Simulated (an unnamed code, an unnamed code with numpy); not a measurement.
# BaTiO3: deformation potentials from strained cells, part 2 of 2

What does a small strain do to the gap and valleys of BaTiO3? The cell was relaxed beforehand at this level; its volume lies 1.6 % under that of the starting entry.

unnamed code; DFT PBEsol, scalar-relativistic, plane waves, PAW; PAW set soft_1.

So far. Step 5 (Strained cell: uniform, -0.5 %): The pressure is 2.37 GPa.

The database entry behind the starting cell differs from later determinations by our own check (c/a about 0.6 % short), so it need not match the best structure at ambient conditions.

**8. Strained cell: along z, +0.5 % (continued)**

From the run's Fermi level; bands 1 to 20 are filled. Levels at the listed points:

| k1 | k2 | k3 | band 18 (eV) | band 19 (eV) | band 20 (eV) | band 21 (eV) | band 22 (eV) | band 23 (eV) |
| --- | --- | --- | --- | --- | --- | --- | --- | --- |
| 0 | 0 | 0 | -1.445 | -1.326 | -1.326 | 0.925 | 1.351 | 1.351 |
| 0.5 | 0.5 | 0.5 | -1.184 | -1.184 | -0.925 | 3.357 | 3.357 | 3.42 |

**9. Strained cell: along z, -0.5 %**

The opposite sign, so that central differences cancel the even orders.

The cell differs from the one that the last finished run ended in (c 4.065 → 4.024 Å).

input.yaml

```yaml
crystal:
  lattice:
    - [3.9554497689, 0.0, 0.0]
    - [0.0, 3.9554497689, 0.0]
    - [0.0, 0.0, 4.0244180331]
  atoms:
    - { symbol: Ba, position: [0.0, 0.0, -0.0019710101] }
    - { symbol: Ti, position: [0.5, 0.5, 0.4827868088] }
    - { symbol: O, position: [0.5, 0.5, 0.0278369826] }
    - { symbol: O, position: [0.5, 0.0, 0.5171736093] }
    - { symbol: O, position: [0.0, 0.5, 0.5171736093] }
kpoints:
  mp_grid: { grid: [6, 6, 4] }
hamiltonian:
  xc: pbesol
  pseudopotentials: { kind: paw, paw: { folder: soft_1 }, xc_functional: pbe }
scf:
  occupations: { method: gaussian, width: 0.01 }
  n_extra_bands: 7
output:
  forces: true
  stress: true
  eigenvalues: true
  eigenstates: { kpoints: [[0.0, 0.0, 0.0], [0.5, 0.5, 0.5]] }
  write_potential: true
  volumetric_format: npy
basis:
  ecutwfc: 600.0
relax:
  adjacent_minimum: "off"
  f_tol: 0.002
  max_steps: 30
```

The run is started by

```bash
$ dft run input.yaml --threads 4 --pin off --max-ram 16384MiB --backend cpu --events-out ev --progress --plain --runs-dir out
```

Numbers of over 12 decimals in the logs are rounded to 6 here.

What it wrote:

```text
[...]
Crystal: 5 atoms, lattice volume = 62.964 Å³
Basis set: ecut = 600 eV, 2105 PW (Γ), exchange–correlation on 64×64×72 points (8 copies of the dense FFT grid, shifted against one another)
Bands: 27, of which v1, the nominal top of the filled ones, is band 20 counted from 1 (19 counted from 0)
Symmetry: 8 space group operations
[...]
--- Relaxed structure (5 steps of the walk, 5 accepted, 0 SCFs on fresh bases) ---
  F+E_penalty+E_count = -10027.64985530 eV   max|allowed force component| = 1.843e-3 eV/Å
  atoms:
    - { symbol: Ba, position: [0, 0.0, -0.000950729] }
    - { symbol: Ti, position: [0.5, 0.5, 0.484435] }
    - { symbol: O, position: [0.5, 0.5, 0.026067] }
    - { symbol: O, position: [0.5, 0.0, 0.516725] }
    - { symbol: O, position: [0, 0.5, 0.516725] }
[key lines of the parts left out:]
SCF converged after 6 iterations
Free energy (F): -10027.649855 eV
Fermi energy:    11.396352 eV
P = ⅓ Tr σ = 0.5956 GPa (5.956 kbar)
```

It took 10 s on 4 threads of Arm Neoverse V2, shared host; peak memory 0.44 GiB; 39 s of CPU time.

From the run's Fermi level; bands 1 to 20 are filled. Levels at the listed points:

| k1 | k2 | k3 | band 18 (eV) | band 19 (eV) | band 20 (eV) | band 21 (eV) | band 22 (eV) | band 23 (eV) |
| --- | --- | --- | --- | --- | --- | --- | --- | --- |
| 0 | 0 | 0 | -1.321 | -1.259 | -1.259 | 0.928 | 1.27 | 1.27 |
| 0.5 | 0.5 | 0.5 | -1.113 | -1.113 | -0.928 | 3.424 | 3.424 | 3.459 |

**10. Deformation potentials**

Levels of different cells share no zero. Differences between bands need none; single edges are taken against the potential at the nuclei and a deep semicore band.

This step: DFT PBEsol, scalar-relativistic, plane waves, PAW; PAW set soft_1 (unnamed code with numpy post-processing).

This step gave:

```yaml
modulus_for_uniform_scaling_voigt: 149.3 GPa
conduction_volume_potential: 1.869 eV, from the deepest semicore band
valence_volume_potential: 3.096 eV, from the deepest semicore band
longitudinal_constants: 304.5, 304.5, 143.8 GPa, along x, y and z of the run's Cartesian frame, ions relaxed
effective_acoustic_potentials: 2, 3.03 eV, electrons and holes, as the scattering model takes them: the volume part, with a shear part where a uniaxial potential or b and d were obtained; below cubic symmetry the r.m.s. over the strain directions that were run, each counted once
bulk_modulus: 127.4 GPa
volume_deformation_potential_of_the_gap: -1.227 eV, dE_gap/dlnV
pressure_coefficient_of_the_gap: 7 meV/GPa
```

Central differences at +-0.005; hydro per unit volume strain; mean over a degenerate set; potential at the nuclei: smooth potential under a Gaussian of 0.2 Å, mean over atoms; neither reference gives absolute potentials. Deformation, by row:

| strain | band | point | kx (Å⁻¹) | ky (Å⁻¹) | kz (Å⁻¹) | dE/d(strain), from the electrostatic potential at the nuclei (eV) | the same from the deepest semicore band (eV) | lowest branch less the mean (eV) | highest branch less the mean (eV) |
| --- | --- | --- | --- | --- | --- | --- | --- | --- | --- |
| hydro | conduction | Γ | 0 | 0 | 0 | 1.624 | 1.869 | - | - |
| hydro | valence | A | -0.794 | -0.794 | -0.777 | 2.851 | 3.096 | - | - |
| xx | conduction | Γ | 0 | 0 | 0 | 0.287 | 1.648 | - | - |
| xx | valence | A | -0.794 | -0.794 | -0.777 | 1.811 | 3.172 | - | - |
| zz | conduction | Γ | 0 | 0 | 0 | 4.336 | 2.298 | - | - |
| zz | valence | A | -0.794 | -0.794 | -0.777 | 4.926 | 2.889 | - | - |

One per cent more volume, by uniform scaling, moves the gap of 1.85 eV by -12 meV.

**11. Outcome**

```yaml
modulus_for_uniform_scaling_voigt: 149.3 GPa
conduction_volume_potential: 1.869 eV, from the deepest semicore band
valence_volume_potential: 3.096 eV, from the deepest semicore band
longitudinal_constants: 304.5, 304.5, 143.8 GPa, along x, y and z of the run's Cartesian frame, ions relaxed
effective_acoustic_potentials: 2, 3.03 eV, electrons and holes, as the scattering model takes them: the volume part, with a shear part where a uniaxial potential or b and d were obtained; below cubic symmetry the r.m.s. over the strain directions that were run, each counted once
bulk_modulus: 127.4 GPa
volume_deformation_potential_of_the_gap: -1.227 eV, dE_gap/dlnV
pressure_coefficient_of_the_gap: 7 meV/GPa
```

The gap changes by -1.23 eV per unit of uniform volume strain, and by 7 meV per GPa of hydrostatic pressure. Uniform shrinking of the cell opens the gap. Pressure strains the axes unevenly, so the pressure coefficient follows from the strain along each axis and is not the volume potential over the bulk modulus. Differences between bands need no reference. Shifts of a single edge depend on the reference, and neither one used here is absolute. Spin–orbit coupling is left out, which can shift and split bands of the heavier elements. A zone-centre mode is imaginary: this structure is unstable and would distort. The PAW files were made for PBE, whichever functional acts on the valence electrons. Below cubic symmetry pressure strains the axes unequally, so the pressure coefficient is built from the potentials along the axes and differs from −a/B.

[Launcher and loader lines and one remark on files are left out of these logs.]

[Logs are printed without paths, hosts, clocks, repeated set-up lines and the standing remarks that a program may print on its own settings, such as how far it seeks lower states.]

[Hosts, paths, dates, database ids (printed as entryN), source tags and the programs' standing remarks are cut or masked in the printed files.]
